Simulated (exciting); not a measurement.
## Electron–core-hole interaction in the F K spectrum of PbBrF

Aim: the F K absorption edge of PbBrF with the electron–hole interaction treated explicitly, and what each term of the kernel does.

Calculated with exciting sodium; X-ray absorption, core-level Bethe-Salpeter equation, exchange and statically screened direct term, Tamm-Dancoff, all-electron LAPW+lo LDA.

The database entry behind the starting cell is an old determination (1932), so it need not match the best structure at ambient conditions.

## (1) Set-up

It takes space group P4/nmm (No. 129, tetragonal). Conventional cell: a = 4.180 Å, b = 4.180 Å, c = 7.590 Å, α = 90.00°, β = 90.00°, γ = 90.00°. Nearest to Pb lie 4 F at 2.56 Å and 5 Br at 3.18 to 3.45 Å. Nearest to Br lie 5 Pb at 3.18 to 3.45 Å. Nearest to F lie 4 Pb at 2.56 Å. Farther neighbours and most contacts between anions are not listed.

Coordinates:

```cif
data_structure
_symmetry_space_group_name_H-M 'P 1'
_symmetry_Int_Tables_number 1
_cell_length_a 4.1800
_cell_length_b 4.1800
_cell_length_c 7.5900
_cell_angle_alpha 90.000
_cell_angle_beta 90.000
_cell_angle_gamma 90.000
_cell_volume 132.62
loop_
_atom_site_label
_atom_site_type_symbol
_atom_site_fract_x
_atom_site_fract_y
_atom_site_fract_z
_atom_site_occupancy
Pb1 Pb 0.50000 0.00000 0.80500 1
Pb2 Pb 0.00000 0.50000 0.19500 1
Br3 Br 0.50000 0.00000 0.35000 1
Br4 Br 0.00000 0.50000 0.65000 1
F5 F 0.00000 0.00000 0.00000 1
F6 F 0.50000 0.50000 0.00000 1
```

Differences between curves are given as r.m.s. difference over r.m.s. height.

## (2) The self-consistent potential

The species files are the program's own, with muffin-tin radii set in the input.

File input.xml:

```
<input>
  <title>PbBrF</title>
  <structure speciespath="." autormt="false" epslat="1.0e-5">
    <crystal>
      <basevect>7.8990551995 0.0000000000 0.0000000000</basevect>
      <basevect>0.0000000000 7.8990551995 0.0000000000</basevect>
      <basevect>0.0000000000 0.0000000000 14.3430212833</basevect>
    </crystal>
    <species speciesfile="Pb.xml" rmt="2.300">
      <atom coord="0.5000000000 0.0000000000 0.8050000000"/>
      <atom coord="0.0000000000 0.5000000000 0.1950000000"/>
    </species>
    <species speciesfile="Br.xml" rmt="2.300">
      <atom coord="0.5000000000 0.0000000000 0.3500000000"/>
      <atom coord="0.0000000000 0.5000000000 0.6500000000"/>
    </species>
    <species speciesfile="F.xml" rmt="2.300">
      <atom coord="0.0000000000 0.0000000000 0.0000000000"/>
      <atom coord="0.5000000000 0.5000000000 0.0000000000"/>
    </species>
  </structure>
  <groundstate do="fromscratch" xctype="LDA_PW" ngridk="4 4 2" rgkmax="7" gmaxvr="14" nempty="8" swidth="0.001" maxscl="100" epsengy="1e-5"/>
</input>
```

On the command line:

```sh
OMP_NUM_THREADS=1 mpirun -n 4 exciting
```

Numbers of over 12 decimals in the logs are rounded to 6 here.

The log of the run:

```text
EXCITING SODIUM started
********************************************************************************
* Ground-state run starting from atomic densities                              *
********************************************************************************
+ Starting initialization                                                      +
[... lattice and species ...]
 Spin treatment                             :    spin-unpolarised
 Number of Bravais lattice symmetries       :      16
[...]
valence-band maximum at    7      0.0000  0.0000  0.5000
     conduction-band minimum at    7      0.0000  0.0000  0.5000
+ Self-consistent loop stopped                                                 +
 STATE.OUT is written
********************************************************************************
* Groundstate module stopped                                                   *
********************************************************************************
 Total time spent (seconds)                 :       108.52
| EXCITING SODIUM stopped                                                      =
[key lines of the parts left out:]
Total energy                               :    -47240.42755644
Fermi energy                               :         0.13227994
```

It took 1.8 min on 4 MPI ranks of Intel Xeon at 2.50GHz (Skylake/Cascade Lake), shared host.

The mesh shows a gap of 2.36 eV. Core levels (Dirac, from the valence top):

```
atom  level  energy (eV)
   F  1s1/2       -649.2
```

## (3) A richer basis for the empty states

Each species file gets more local orbitals, built from u and its energy derivative at 0.15 Ha and u at 0.9 Ha.

input.xml is that of step 2.

File SPECIES.xml, added lines:

```
<lo l="L">  <!-- L = 0, 1, 2, and 3 from Cs on -->
  <wf matchingOrder="0" trialEnergy="0.1500" searchE="false"/>
  <wf matchingOrder="1" trialEnergy="0.1500" searchE="false"/>
  <wf matchingOrder="0" trialEnergy="0.9000" searchE="false"/>
</lo>
```

On the command line:

```sh
OMP_NUM_THREADS=1 mpirun -n 4 exciting
```

The log of the run:

```text
EXCITING SODIUM started
********************************************************************************
* Ground-state run starting from atomic densities                              *
********************************************************************************
+ Starting initialization                                                      +
[... lattice and species ...]
 Spin treatment                             :    spin-unpolarised
 Number of Bravais lattice symmetries       :      16
 Number of crystal symmetries               :      16
 k-point grid                               :       4    4    2
 Total number of k-points                   :      12
 k-point set is reduced with crystal symmetries
 R^MT_min * |G+k|_max (rgkmax)              :       7.00000000
 Species with R^MT_min                      :       1 (Pb)
 Maximum |G+k| for APW functions            :       3.04347826
 Maximum |G| for potential and density      :      14.00000000
 G-vector grid sizes                        :      36    36    64
 Total number of G-vectors                  :   41531
 Maximum angular momentum used for
     APW functions                          :       8
     computing H and O matrix elements      :       8
     potential and density                  :       8
     inner part of muffin-tin               :       2
 Total nuclear charge                       :    -252.00000000
 Total electronic charge                    :     252.00000000
 Total core charge                          :     176.00000000
 Total valence charge                       :      76.00000000
 Number of empty states                     :       8
 Total number of valence states             :      47
 Maximum Hamiltonian size                   :     572
 Maximum number of plane-waves              :     436
 Total number of local-orbitals             :     136
 Exchange-correlation type                  :       3
     Perdew-Wang, Phys. Rev. B 45, 13244 (1992)
 Smearing scheme                            :    Gaussian
 Smearing width                             :       0.00100000
 Using multisecant Broyden potential mixing
+ Ending initialization                                                        +
********************************************************************************
* Groundstate module started                                                   *
********************************************************************************
 Output level for this task is set to normal
+ Self-consistent loop started                                                 +
 Density and potential initialised from atomic data
+ SCF iteration number :    1                                                  +
 Total energy                               :    -47226.82960029
 _______________________________________________________________
[...]
Electron charges :
     core                                   :       176.00000000
     core leakage                           :         0.02475000
     valence                                :        76.00000000
     interstitial                           :         8.99209146
     charge in muffin-tin spheres :
                  atom     1    Pb          :        78.94694731
                  atom     2    Pb          :        78.94694731
                  atom     3    Br          :        33.18726385
                  atom     4    Br          :        33.18726385
                  atom     5     F          :         9.36974311
                  atom     6     F          :         9.36974311
     total charge in muffin-tins            :       243.00790854
     total charge                           :       252.00000000
 Estimated fundamental gap                  :         0.08645113
        valence-band maximum at    7      0.0000  0.0000  0.5000
     conduction-band minimum at    7      0.0000  0.0000  0.5000
 RMS change in effective potential (target) :  0.537986E-04  ( 0.100000E-05)
 Absolute change in total energy   (target) :  0.189883E-01  ( 0.100000E-04)
 Charge distance                   (target) :  0.540839E-05  ( 0.100000E-04)
+ Reached self-consistent loops maximum :  100                                 +
 Total energy                               :    -47240.42282847
 _______________________________________________________________
 Fermi energy                               :         0.13252359
 Kinetic energy                             :     54233.60208766
 Coulomb energy                             :   -100518.51396193
 Exchange energy                            :      -930.60199371
 Correlation energy                         :       -24.90896048
 DOS at Fermi energy (states/Ha/cell)       :         0.00000000
 Electron charges :
     core                                   :       176.00000000
     core leakage                           :         0.02475000
     valence                                :        76.00000000
     interstitial                           :         8.99209454
     charge in muffin-tin spheres :
                  atom     1    Pb          :        78.94694778
                  atom     2    Pb          :        78.94694778
                  atom     3    Br          :        33.18726275
                  atom     4    Br          :        33.18726275
                  atom     5     F          :         9.36974221
                  atom     6     F          :         9.36974221
     total charge in muffin-tins            :       243.00790546
     total charge                           :       252.00000000
 Estimated fundamental gap                  :         0.08645106
        valence-band maximum at    7      0.0000  0.0000  0.5000
     conduction-band minimum at    7      0.0000  0.0000  0.5000
+ Self-consistent loop stopped                                                 +
 STATE.OUT is written
********************************************************************************
* Groundstate module stopped                                                   *
********************************************************************************
 Total time spent (seconds)                 :       660.76
- CAUTION! Warnings have been written in file WARNING.OUT !                    -
| EXCITING SODIUM stopped                                                      =
```

Elapsed: 11 min, on 4 MPI ranks.

No converged result was reached; the numbers in the log don't describe the system.

## (4) Screening, kernels and BSE for F atom 5

The absorber has 4 Pb at 2.56 Å (tetrahedral, site symmetry -4m2).

Changes to input.xml since step 3:

```diff
@@ -21,3 +21,20 @@
   </structure>
-  <groundstate do="fromscratch" xctype="LDA_PW" ngridk="4 4 2" rgkmax="7" gmaxvr="14" nempty="8" swidth="0.001" maxscl="100" epsengy="1e-5"/>
+  <groundstate do="skip" xctype="LDA_PW" ngridk="4 4 2" rgkmax="7" gmaxvr="14" nempty="8" swidth="0.001" maxscl="100" epsengy="1e-5"/>
+  <xs xstype="BSE" ngridk="3 3 2" ngridq="3 3 2" vkloff="0.097 0.273 0.493" rgkmax="7" nempty="48" gqmax="3" lmaxapwwf="5" lmaxemat="2" broad="0.01654" tevout="true">
+    <energywindow intv="23.502 25.119" points="439"/>
+    <screening screentype="full" nempty="79"/>
+    <BSE xas="true" xasspecies="3" xasatom="1" xasedge="K" bsetype="singlet" nstlxas="1 44"/>
+    <qpointset>
+      <qpoint>0 0 0</qpoint>
+    </qpointset>
+    <plan>
+      <doonly task="xsgeneigvec"/>
+      <doonly task="writepmatxs"/>
+      <doonly task="scrgeneigvec"/>
+      <doonly task="scrwritepmat"/>
+      <doonly task="screen"/>
+      <doonly task="scrcoulint"/>
+      <doonly task="exccoulint"/>
+    </plan>
+  </xs>
 </input>
```

File input.xml for the last start (plan only):

```
  <plan>
    <doonly task="bse"/>
  </plan>
```

On the command line:

```sh
OMP_NUM_THREADS=1 mpirun -n 4 exciting
OMP_NUM_THREADS=4 exciting
```

The log of the run:

```text
| EXCITING SODIUM started for task xsgeneigvec ( 301)                          =
One-shot GS runs for BSE calculations
One-shot GS runs for k+qmt/2 grids
Info(xsgeneigvec): Generating eigenvectors for Q-point      1
Info(xsgeneigvec): Generation of eigenvectors finished
| EXCITING SODIUM started for task writepmatxs ( 320)                          =
Info(writepmatxs): Momentum matrix elements finished
| EXCITING SODIUM started for task scrgeneigvec ( 401)                         =
One-shot GS runs for BSE calculations
One-shot GS runs for k+qmt/2 grids
[...]
Info(setup_bse_block): Setting up RR part of hamiltonian
Info(setup_bse_block): Singlet spin state
Info(bse): Diagonalizing RR Hamiltonian (TDA)
Info(bse): Invoking Lapack routine ZHEEVR
      1584 eigen solutions found in the interval:
         i1=       1 i2=    1584
Info(bse): Writing excition energies and oscillator strengths to text file.
Info(makespectrum_dist): Making spectrum using formula for coupling with time reversed AR basis.
Info(makespectrum_dist): Using formalism for vanishing momentum transfer.
Info(writederived): Writing quantities derived from the macroscopic dielectric function.
Info(bselauncher): Spectrum finished for iqmt=  1
Info(bselauncher): All done for BSE type singlet
```

The job ended after 20 min (4 MPI ranks).

Wall time by task: xsgeneigvec 16 s, writepmatxs 16 s, scrgeneigvec 11 s, scrwritepmat 12 s, screen 4.3 min, scrcoulint 3.8 min, exccoulint 11 min, bse 8 s.

The F K spectrum of F atom 5 (energy from the Kohn–Sham onset, core level to the lowest empty state found on the meshes used, 651.53 eV; the ground-state mesh sets it, and the shifted mesh has its lowest transition 0.60 eV above it; Im ε scaled to the maximum of the singlet run; cut below the end of the band set):

```
E (eV)  isotropic  ε ⊥ c  ε ∥ c
  -3.5       0.02   0.02   0.02
  -3.0       0.02   0.02   0.02
  -2.5       0.03   0.03   0.03
  -2.0       0.05   0.05   0.05
  -1.5       0.07   0.07   0.07
  -1.0       0.11   0.11   0.11
  -0.5       0.23   0.23   0.23
   0.0       0.58   0.58   0.59
   0.5       1.00   1.01   0.98
   1.0       0.72   0.73   0.70
   1.5       0.57   0.55   0.60
   2.0       0.38   0.36   0.42
   2.5       0.27   0.25   0.31
   3.0       0.18   0.16   0.20
   3.5       0.10   0.10   0.10
   4.0       0.07   0.07   0.07
   4.5       0.06   0.06   0.07
   5.0       0.07   0.07   0.08
   5.5       0.12   0.10   0.15
   6.0       0.21   0.17   0.28
   6.5       0.25   0.23   0.29
   7.0       0.22   0.25   0.16
   7.5       0.15   0.18   0.10
   8.0       0.12   0.14   0.09
   8.5       0.13   0.14   0.12
   9.0       0.16   0.17   0.14
   9.5       0.17   0.18   0.14
  10.0       0.15   0.17   0.11
  10.5       0.13   0.15   0.10
  11.0       0.15   0.16   0.12
  11.5       0.15   0.16   0.13
  12.0       0.14   0.15   0.12
  12.5       0.13   0.14   0.11
  13.0       0.13   0.15   0.10
  13.5       0.15   0.17   0.12
  14.0       0.17   0.18   0.15
  14.5       0.15   0.15   0.15
  15.0       0.14   0.13   0.17
  15.5       0.12   0.11   0.14
  16.0       0.11   0.10   0.13
  16.5       0.09   0.07   0.12
  17.0       0.08   0.06   0.12
  17.5       0.07   0.06   0.11
  18.0       0.08   0.06   0.11
  18.5       0.08   0.07   0.11
  19.0       0.10   0.08   0.12
```

Maxima (height): 0.4 eV (1.00), 6.4 eV (0.25), 9.3 eV (0.17), 11.1 eV (0.15) and 13.9 eV (0.17).

The Hamiltonian has 1584 rows. The lowest groups of eigenvalues and the brightest ones, on the scale above (the program counts from the shifted mesh's onset, 0.60 eV higher). Core spinors bring spin-forbidden partners, so dark means forbidden by spin or by symmetry, and the shifted mesh splits states that symmetry would keep together:

```
energy (eV)  states within 10 meV  relative strength
     -0.195                     2              0.025
      0.184                     2               0.19
      0.211                     2               0.31
      0.334                     1               dark
      0.345                     1               0.76
      0.392                     1               dark
      0.404                     2               1.00
      0.416                     1               0.94
      0.592                     2               0.28
      1.331                     2               0.36
      7.031                     4               0.25
```

## (5) Independent particles

Changes to input.xml since step 4:

```diff
@@ -25,3 +25,3 @@
     <screening screentype="full" nempty="79"/>
-    <BSE xas="true" xasspecies="3" xasatom="1" xasedge="K" bsetype="singlet" nstlxas="1 44"/>
+    <BSE xas="true" xasspecies="3" xasatom="1" xasedge="K" bsetype="IP" nstlxas="1 44"/>
     <qpointset>
@@ -30,9 +30,3 @@
     <plan>
-      <doonly task="xsgeneigvec"/>
-      <doonly task="writepmatxs"/>
-      <doonly task="scrgeneigvec"/>
-      <doonly task="scrwritepmat"/>
-      <doonly task="screen"/>
-      <doonly task="scrcoulint"/>
-      <doonly task="exccoulint"/>
+      <doonly task="bse"/>
     </plan>
```

On the command line:

```sh
OMP_NUM_THREADS=4 exciting
```

The log of the run:

```text
| EXCITING SODIUM started for task bse ( 445)                                  =
Info(bselauncher): Init time:    2.508593
Info(bselauncher): Setting up and diagonalizing BSE Hamiltonian.
Info(bselauncher): Using momentum transfer vectors from list :   1 to  1
Info(bselauncher): Distributing qmt-points over   1 processes.
Info(bselauncher): BSE type: IP
Info(bselauncher): Momentum transfer list index: iqmt=  1
Info(bselauncher): Momentum transfer: vqmtl=   0.000   0.000   0.000
Info(bse): Inspecting occupations...
Info(setranges_modxs): Number of non-reduced k-points:       18
[...]
highest unoccupied state:  82
  Opening gap with a scissor of:      0.000/H      0.000/eV
Info(select_transitions): Number of participating transitions:    1584
Info(bse): Selecting transitions...
Info(bse):bsegap (eV):   652.137706
Info(bse): IP requested, nothing much to do
Info(bse): Writing excition energies and oscillator strengths to text file.
Info(makespectrum_dist): Making spectrum using formula for coupling with time reversed AR basis.
Info(makespectrum_dist): Using formalism for vanishing momentum transfer.
Info(writederived): Writing quantities derived from the macroscopic dielectric function.
Info(bselauncher): Spectrum finished for iqmt=  1
Info(bselauncher): All done for BSE type IP
```

Run time: 4.5 s. Hardware: 4 threads.

Maxima (height): 2.9 eV (0.64), 7.8 eV (0.23), 9.9 eV (0.18), 11.8 eV (0.17) and 15.5 eV (0.21). The spectrum differs from the singlet run by 82 % r.m.s. Moving the earlier curve by +2.0 eV leaves 32 %. The highest maximum lies at 2.9 eV (0.64), against 0.4 eV (1.00).

## (6) Exchange alone

Changes to input.xml since step 5:

```diff
@@ -25,3 +25,3 @@
     <screening screentype="full" nempty="79"/>
-    <BSE xas="true" xasspecies="3" xasatom="1" xasedge="K" bsetype="IP" nstlxas="1 44"/>
+    <BSE xas="true" xasspecies="3" xasatom="1" xasedge="K" bsetype="RPA" nstlxas="1 44"/>
     <qpointset>
```

On the command line:

```sh
OMP_NUM_THREADS=4 exciting
```

The log of the run:

```text
| EXCITING SODIUM started for task bse ( 445)                                  =
Info(bselauncher): Init time:    2.506166
Info(bselauncher): Setting up and diagonalizing BSE Hamiltonian.
Info(bselauncher): Using momentum transfer vectors from list :   1 to  1
Info(bselauncher): Distributing qmt-points over   1 processes.
Info(bselauncher): BSE type: RPA
Info(bselauncher): Momentum transfer list index: iqmt=  1
Info(bselauncher): Momentum transfer: vqmtl=   0.000   0.000   0.000
Info(bse): Inspecting occupations...
Info(setranges_modxs): Number of non-reduced k-points:       18
[...]
Info(setup_bse_block): Setting up RR part of hamiltonian
Info(setup_bse_block): Using RPA approximation
Info(bse): Diagonalizing RR Hamiltonian (TDA)
Info(bse): Invoking Lapack routine ZHEEVR
      1584 eigen solutions found in the interval:
         i1=       1 i2=    1584
Info(bse): Writing excition energies and oscillator strengths to text file.
Info(makespectrum_dist): Making spectrum using formula for coupling with time reversed AR basis.
Info(makespectrum_dist): Using formalism for vanishing momentum transfer.
Info(writederived): Writing quantities derived from the macroscopic dielectric function.
Info(bselauncher): Spectrum finished for iqmt=  1
Info(bselauncher): All done for BSE type RPA
```

Run time: 9 s. Hardware: 4 threads.

Maxima (height): 3.0 eV (0.64), 7.8 eV (0.23), 9.9 eV (0.18), 11.8 eV (0.17) and 15.5 eV (0.22). Against the independent-particle run the r.m.s. difference is 2 %.

[end of part 1 of 2]

[Banner, clock and machine lines of the logs are left out without a mark of their own.]

[Logs are printed without paths, hosts, clocks, repeated set-up lines and the standing remarks that a program may print on its own settings, such as how far it seeks lower states.]

[Hosts, paths, dates, database ids (printed as entryN), source tags and the programs' standing remarks are cut or masked in the printed files.]
